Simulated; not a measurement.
# ZrPbO3 (Pm-3m): a soft mode frozen in, part 2 of 2

Aim: this structure of ZrPbO3 (Pm-3m) is to be tested for unstable modes, and one is followed downhill.

DFT PBEsol, scalar-relativistic, plane waves, PAW; PAW set soft_1.

So far, highest frequency on the path or at a solved wavevector (cm⁻¹): step 2 (response at finite wavevector) 834. Also lowest frequency on the path (cm⁻¹): step 2 -182.

## (6) Relaxing from the distorted cell

Starting from the lowest point found, all atoms and the cell are let go, so that strain and other modes of the same symmetry can join in.

The input, input.yaml:

```yaml
crystal:
  lattice:
    - [4.1411716751, 4.1411716751, 0.0]
    - [4.1411716751, 0.0, 4.1411716751]
    - [4.1411716751, 0.0, -4.1411716751]
  atoms:
    - { symbol: Zr, position: [0.0, 0.0, 0.0] }
    - { symbol: Zr, position: [0.0, 0.5, 0.5] }
    - { symbol: Pb, position: [0.5, 0.25, 0.75] }
    - { symbol: Pb, position: [0.5, 0.75, 0.25] }
    - { symbol: O, position: [0.0, 0.2115811567, 0.2884188433] }
    - { symbol: O, position: [0.0, 0.7884188433, 0.7115811567] }
    - { symbol: O, position: [-0.0768376866, 0.3268376866, 0.8268376866] }
    - { symbol: O, position: [0.0768376866, 0.6731623134, 0.1731623134] }
    - { symbol: O, position: [0.5, 0.7884188433, 0.7115811567] }
    - { symbol: O, position: [0.5, 0.2115811567, 0.2884188433] }
kpoints:
  mp_grid: { grid: [8, 8, 8] }
hamiltonian:
  xc: pbesol
  pseudopotentials: { kind: paw, paw: { folder: soft_1 }, xc_functional: pbe }
scf:
  occupations: { method: fixed }
output:
  forces: true
  stress: true
  eigenvalues: true
relax:
  adjacent_minimum: "off"
  f_tol: 0.002
  max_steps: 120
  cell: { stress_tol: 0.03 }
```

Command:

```console
$ dft run input.yaml --threads 4 --pin off --max-ram 10240MiB --backend cpu --events-out ev --progress --plain --runs-dir out
```

Numbers of over 12 decimals in the logs are rounded to 6 here.

The log of the run:

```text
[...]
Crystal: 10 atoms, lattice volume = 142.036 Å³
Basis set: ecut = 420 eV, 2733 PW (Γ), exchange–correlation on 80×80×80 points (8 copies of the dense FFT grid, shifted against one another)
Bands: 54, of which v1, the nominal top of the filled ones, is band 44 counted from 1 (43 counted from 0)
Symmetry: 8 space group operations
[...]
k-points: 95 of 512
[...]
SCF iter   1: F=—  HF=-35148.503230 eV  |F-HF|=—  |Δ(HF+E_count)|=         —  Δρ=5.09e-2  dr2=6.20e0  ethr=3.10e-3  ⟨swp⟩=4.9  Hψ=16645  notcnv=0  defer=681
[...]
SCF iter   9: F=-35146.528619 eV  HF=-35146.528619 eV  |F-HF|=6.84e-10  |Δ(HF+E_count)|=   2.31e-7  Δρ=3.06e-6  dr2=1.78e-8  ethr=1.14e-10  ⟨swp⟩=12.4  Hψ=29155  notcnv=0
SCF 1 converged in 9 iterations: F = -35146.528619 eV  dr2 = 1.78e-8
[...]
relax step   1: F+E_penalty+E_count = -35146.52861873 eV  Δ(F+E_penalty+E_count) = +0.000e0 eV  max|allowed force component| = 2.023e-1 eV/Å  Δτ_max = 0.0000 Å  P = -2.614 GPa  Ω = 142.036 Å³  (9 SCF iters, dr2 threshold 1.00e-7 eV, accepted)
Crystal: 10 atoms, lattice volume = 137.797 Å³
Basis set: ecut = 420 eV, 2725 PW (Γ), exchange–correlation on 80×80×80 points (8 copies of the dense FFT grid, shifted against one another)
[...]
iter 1 solved again at ethr=3.41e-5 eV; its pass at ethr=3.10e-3 eV (dr2=3.00e-2 eV) is discarded
[...]
SCF iter   7: F=-35146.571422 eV  HF=-35146.571422 eV  |F-HF|=2.94e-8  |Δ(HF+E_count)|=   8.62e-7  Δρ=9.98e-6  dr2=1.69e-7  ethr=1.14e-9  ⟨swp⟩=14.1  Hψ=31418  notcnv=0
SCF 2 converged in 7 iterations: F = -35146.571422 eV  dr2 = 1.69e-7
relax step   2: F+E_penalty+E_count = -35146.57142213 eV  Δ(F+E_penalty+E_count) = -4.280e-2 eV  max|allowed force component| = 2.240e-1 eV/Å  Δτ_max = 0.1022 Å  P = +2.289 GPa  Ω = 137.797 Å³  energy of the carried Pulay correction = +8.789e-3 eV  (7 SCF iters, dr2 threshold 1.00e-6 eV, accepted)
Crystal: 10 atoms, lattice volume = 138.824 Å³
[...]
SCF iter   6: F=-35146.599551 eV  HF=-35146.599551 eV  |F-HF|=3.38e-8  |Δ(HF+E_count)|=   1.15e-6  Δρ=1.27e-5  dr2=1.98e-7  ethr=1.14e-9  ⟨swp⟩=12.1  Hψ=34236  notcnv=0
SCF 3 converged in 6 iterations: F = -35146.599551 eV  dr2 = 1.98e-7
relax step   3: F+E_penalty+E_count = -35146.59955069 eV  Δ(F+E_penalty+E_count) = -2.813e-2 eV  max|allowed force component| = 7.588e-2 eV/Å  Δτ_max = 0.0372 Å  P = +0.865 GPa  Ω = 138.824 Å³  energy of the carried Pulay correction = +6.637e-3 eV  (6 SCF iters, dr2 threshold 1.00e-6 eV, accepted)
[...]
relax step   4: F+E_penalty+E_count = -35146.60751470 eV  Δ(F+E_penalty+E_count) = -7.964e-3 eV  max|allowed force component| = 3.397e-2 eV/Å  Δτ_max = 0.0489 Å  P = -0.651 GPa  Ω = 140.000 Å³  energy of the carried Pulay correction = +4.188e-3 eV  (7 SCF iters, dr2 threshold 1.00e-6 eV, accepted)
[...]
relax step   5: F+E_penalty+E_count = -35146.61038335 eV  Δ(F+E_penalty+E_count) = -2.869e-3 eV  max|allowed force component| = 2.098e-2 eV/Å  Δτ_max = 0.0117 Å  P = +0.296 GPa  Ω = 139.314 Å³  energy of the carried Pulay correction = +5.613e-3 eV  (6 SCF iters, dr2 threshold 1.00e-6 eV, accepted)
[...]
relax step   6: F+E_penalty+E_count = -35146.61083589 eV  Δ(F+E_penalty+E_count) = -4.525e-4 eV  max|allowed force component| = 1.853e-3 eV/Å  Δτ_max = 0.0028 Å  P = -0.015 GPa  Ω = 139.545 Å³  energy of the carried Pulay correction = +5.134e-3 eV  (5 SCF iters, dr2 threshold 1.00e-6 eV, accepted)
[...]
relax step   7: F+E_penalty+E_count = -35146.61086823 eV  Δ(F+E_penalty+E_count) = -3.234e-5 eV  max|allowed force component| = 1.392e-4 eV/Å  Δτ_max = 0.0004 Å  P = +0.000 GPa  Ω = 139.532 Å³  energy of the carried Pulay correction = +5.161e-3 eV  (5 SCF iters, dr2 threshold 5.11e-9 eV, accepted)
[...]
relax step   8: F+E_penalty+E_count = -35146.60659665 eV  Δ(F+E_penalty+E_count) = +4.272e-3 eV  max|allowed force component| = 2.523e-4 eV/Å  Δτ_max = 0.0000 Å  P = -0.064 GPa  Ω = 139.532 Å³  stress off target by 9.84e-2 GPa  SCF on the basis re-selected at this cell (its energy is not comparable with the rows above)  (7 SCF iters)
[...]
relax step   9: F+E_penalty+E_count = -35146.60672368 eV  Δ(F+E_penalty+E_count) = -1.270e-4 eV  max|allowed force component| = 2.420e-4 eV/Å  Δτ_max = 0.0002 Å  P = -0.002 GPa  Ω = 139.478 Å³  energy of the carried Pulay correction = +1.094e-4 eV  (4 SCF iters, dr2 threshold 2.42e-8 eV, accepted)
[...]
SCF iter   5: F=-35146.606611 eV  HF=-35146.606611 eV  |F-HF|=2.18e-11  |Δ(HF+E_count)|=  7.28e-12  Δρ=1.51e-7  dr2=2.78e-11  ethr=1.00e-12  ⟨swp⟩=12.0  Hψ=27924  notcnv=0
SCF 10 converged in 5 iterations: F = -35146.606611 eV  dr2 = 2.78e-11
[...]
relax step  10: F+E_penalty+E_count = -35146.60661085 eV  Δ(F+E_penalty+E_count) = +1.128e-4 eV  max|allowed force component| = 2.302e-4 eV/Å  Δτ_max = 0.0000 Å  P = -0.003 GPa  Ω = 139.478 Å³  stress off target by 4.83e-3 GPa  SCF on the basis re-selected at this cell (its energy is not comparable with the rows above)  (5 SCF iters)
[...]
SCF converged after 5 iterations
Free energy (F): -35146.606611 eV
[...]
Internal energy: -35146.606611 eV  (E = F + TS)
E sigma→0 (E₀):  -35146.606611 eV
Fermi energy:    10.339588 eV
[...]
--- Forces (eV/Å), atoms counted from 1 ---
  atom   1  Zr    -0.00000000     0.00000000     0.00000000
  atom   2  Zr    -0.00000000    -0.00000000    -0.00000000
  atom   3  Pb     0.00018265    -0.00018265     0.00000000
  atom   4  Pb    -0.00018265     0.00018265     0.00000000
  atom   5  O      0.00000000    -0.00000000    -0.00020547
  atom   6  O     -0.00000000     0.00000000     0.00020547
  atom   7  O      0.00023017    -0.00023017    -0.00000000
  atom   8  O     -0.00023017     0.00023017     0.00000000
  atom   9  O     -0.00000000     0.00000000     0.00020547
  atom  10  O      0.00000000    -0.00000000    -0.00020547
  max |Σ_I F_I| component: 6.94e-18 eV/Å
--- Stress (GPa, compression-positive) ---
       -0.002084      -0.002585       0.000000
       -0.002585      -0.002084      -0.000000
        0.000000      -0.000000      -0.004831
  P = ⅓ Tr σ = -0.0030 GPa (-0.030 kbar)
--- Band table (eV; the first three rows and the last of 95) ---
  k-point 0: bands = [... 40 lower, 9.4714, 9.4875, 9.5558, 9.6988, 13.3829, 13.6297, 13.6613, 15.9659, ... 6 higher]
  k-point 1: bands = [... 40 lower, 9.4458, 9.4601, 9.4965, 9.8470, 13.5063, 13.7726, 13.7936, 15.7189, ... 6 higher]
  k-point 2: bands = [... 40 lower, 9.2501, 9.3661, 9.4639, 9.9324, 13.7781, 14.0711, 14.1411, 14.9686, ... 6 higher]
  k-point 94: bands = [... 40 lower, 9.0212, 9.0212, 9.7959, 9.7959, 14.1499, 14.1499, 14.3629, 14.3629, ... 6 higher]
--- Relaxed structure (8 steps of the walk, 8 accepted, 2 SCFs on fresh bases) ---
  F+E_penalty+E_count = -35146.60661085 eV   max|allowed force component| = 2.302e-4 eV/Å   (the final SCF, on the basis selected at the relaxed cell)
  cell:  # Å, volume = 139.4785 Å³
    - [4.119351, 4.119351, 0.0]
    - [4.135107, -0.015757, 4.078588]
    - [4.135107, -0.015757, -4.078588]
  atoms:
    - { symbol: Zr, position: [4.188967789979189e-19, -2.0944838949895928e-19, -1.256690336993755e-19] }
    - { symbol: Zr, position: [4.336808689942018e-19, 0.500000, 0.500000] }
    - { symbol: Pb, position: [0.517795, 0.232205, 0.732205] }
    - { symbol: Pb, position: [0.482205, 0.767795, 0.267795] }
    - { symbol: O, position: [6.505213034913027e-19, 0.204041, 0.295959] }
    - { symbol: O, position: [8.673617379884035e-19, 0.795959, 0.704041] }
    - { symbol: O, position: [-0.077464, 0.327464, 0.827464] }
    - { symbol: O, position: [0.077464, 0.672536, 0.172536] }
    - { symbol: O, position: [0.5, 0.795959, 0.704041] }
    - { symbol: O, position: [0.500000, 0.204041, 0.295959] }
```

Elapsed: 1.9 min, on 4 threads of Intel Xeon Platinum 8259CL at 2.50GHz (Skylake/Cascade Lake), shared host; peak memory 0.94 GiB.

Relaxation path:

```csv
step,energy less that of the first step (eV),largest force component (eV/Å),pressure (GPa),volume (Å³)
1,0.0000,0.2023,-2.61,142.04
2,-0.0428,0.2240,2.29,137.80
3,-0.0709,0.0759,0.86,138.82
4,-0.0789,0.0340,-0.65,140.00
5,-0.0818,0.0210,0.30,139.31
6,-0.0822,0.0019,-0.02,139.54
7,-0.0822,0.0001,0.00,139.53
8*,-0.0780,0.0003,-0.06,139.53
9,-0.0781,0.0002,0.00,139.48
10*,-0.0780,0.0002,0.00,139.48
```

Relaxation steps marked * repeat the geometry before them on a plane-wave basis chosen anew for their cell, so energy and pressure can jump there.

The run keeps the 8 symmetry operations that it works with, so distortions that break them were not tested.

```csv
"conventional cell, symmetrised",before,after,change
a (Å),5.857,5.826,-0.5 %
b (Å),8.282,8.157,-1.5 %
c (Å),5.857,5.870,+0.2 %
volume (Å³/atom),14.20,13.95,-1.8 %
```

The atoms that moved most (Å, as changes of fractional coordinates times the final cell):

```csv
atom,dx,dy,dz,length
Pb3,-0.074,0.074,0.000,0.104
Pb4,0.074,-0.074,0.000,0.104
O10,0.000,0.000,-0.062,0.062
O9,0.000,0.000,0.062,0.062
O6,0.000,0.000,0.062,0.062
O5,0.000,0.000,-0.062,0.062
```

This step gave:

* pressure: -0.003000 GPa
* gap on the k-mesh: 2.052 eV
* volume per atom: 13.95 Å³

The distorted start has space group Imma; the relaxation ends in Imma.

## (7) The new phase in its own primitive cell

The relaxed structure is symmetrised, reduced to its primitive cell and relaxed tightly, as its phonons need.

input.yaml, the sections that differ from step 6:

```yaml
crystal:
  lattice:
    - [-2.9128208233, 4.0785880279, 2.9351041941]
    - [2.9128208233, -4.0785880279, 2.9351041941]
    - [2.9128208233, 4.0785880279, -2.9351041941]
  atoms:
    - { symbol: Zr, position: [0.0, 0.0, 0.0] }
    - { symbol: Zr, position: [0.5, 0.0, 0.5] }
    - { symbol: Pb, position: [0.7322051406, 0.4822051406, 0.25] }
    - { symbol: Pb, position: [0.2677948594, 0.5177948594, 0.75] }
    - { symbol: O, position: [0.2959589692, 0.0, 0.7959589692] }
    - { symbol: O, position: [0.7040410308, 0.0, 0.2040410308] }
    - { symbol: O, position: [0.82746385, 0.07746385, 0.75] }
    - { symbol: O, position: [0.17253615, 0.92253615, 0.25] }
    - { symbol: O, position: [0.7040410308, 0.5, 0.7040410308] }
    - { symbol: O, position: [0.2959589692, 0.5, 0.2959589692] }
relax:
  adjacent_minimum: "off"
  f_tol: 0.001
  max_steps: 60
  cell: { stress_tol: 0.01 }
# kpoints, hamiltonian, scf, output: as in step 6
```

The log of the run:

```text
[...]
Crystal: 10 atoms, lattice volume = 139.478 Å³
Basis set: ecut = 420 eV, 2725 PW (Γ), exchange–correlation on 80×80×80 points (8 copies of the dense FFT grid, shifted against one another)
Bands: 54, of which v1, the nominal top of the filled ones, is band 44 counted from 1 (43 counted from 0)
Symmetry: 8 space group operations
[...]
k-points: 95 of 512
[...]
- { symbol: Pb, position: [0.267795, 0.5177948594, 0.75] }
    - { symbol: O, position: [0.295959, -5.551115123125783e-17, 0.795959] }
    - { symbol: O, position: [0.704041, 5.551115123125783e-17, 0.204041] }
    - { symbol: O, position: [0.827464, 0.077464, 0.750000] }
    - { symbol: O, position: [0.17253615, 0.92253615, 0.250000] }
    - { symbol: O, position: [0.704041, 0.5, 0.704041] }
    - { symbol: O, position: [0.295959, 0.5, 0.2959589692] }
[key lines of the parts left out:]
SCF converged after 7 iterations
Free energy (F): -35146.606611 eV
Fermi energy:    10.339587 eV
P = ⅓ Tr σ = -0.0030 GPa (-0.030 kbar)
```

Run time: 26 s. Hardware: 4 threads; peak memory 0.91 GiB.

Little changed from the start: no atom moved by 0.005 Å and no cell edge by 0.1 %.

Numbers from this step:

| Property | Result |
| --- | --- |
| pressure | -0.003004 GPa |
| direct gap on mesh | 2.182 eV |

The largest force component left is 0.33 meV/Å and the pressure is -0.003 GPa, within the tolerances set. The cell now holds 13.95 Å³/atom.

## (8) What came out

```yaml
unstable_mode_of_the_parent: q = (-0.5, -0.5, -0.5), 182i cm⁻¹
depth_at_the_lowest_point_sampled: 38.5 meV/atom
largest_atomic_shift_at_that_point: 0.45 Å
space_group_reached_within_0p01_a: Imma
energy_gained_over_the_parent_first_relaxation_on_the_mesh_of_the_frozen_mode: 46.3 meV/atom
volume_per_atom_phase_reached: 13.9 Å³
gap_on_the_k_mesh_phase_reached: 2.05 eV
```

In words: Along this mode the structure falls into Imma, 46.3 meV/atom below the parent. At the parent's cell the well is 38.53 meV/atom deep on the steps tried, with its lowest point at a shift of 0.45 Å. Relaxing atoms and cell changes the gain by +7.80 meV/atom against the lowest step (energies at zero smearing). The modes of the phase reached were not computed on this path. Of the 4 patterns followed to their end from this parent, this one reaches the lowest energy. Each path keeps the symmetry of its pattern, so a lower phase may lie along a pattern not tried. The q mesh stands for a supercell only 8.3 Å across, so branches between the solved wavevectors are rough. Spin-orbit coupling is left out, which can matter for the heavy elements here. The PAW files were made for PBE and serve the other functionals too.

[Logs are printed without paths, hosts, clocks, repeated set-up lines and the standing remarks that a program may print on its own settings, such as how far it seeks lower states.]

[Hosts, paths, dates, database ids (printed as entryN), source tags and the programs' standing remarks are cut or masked in the printed files.]
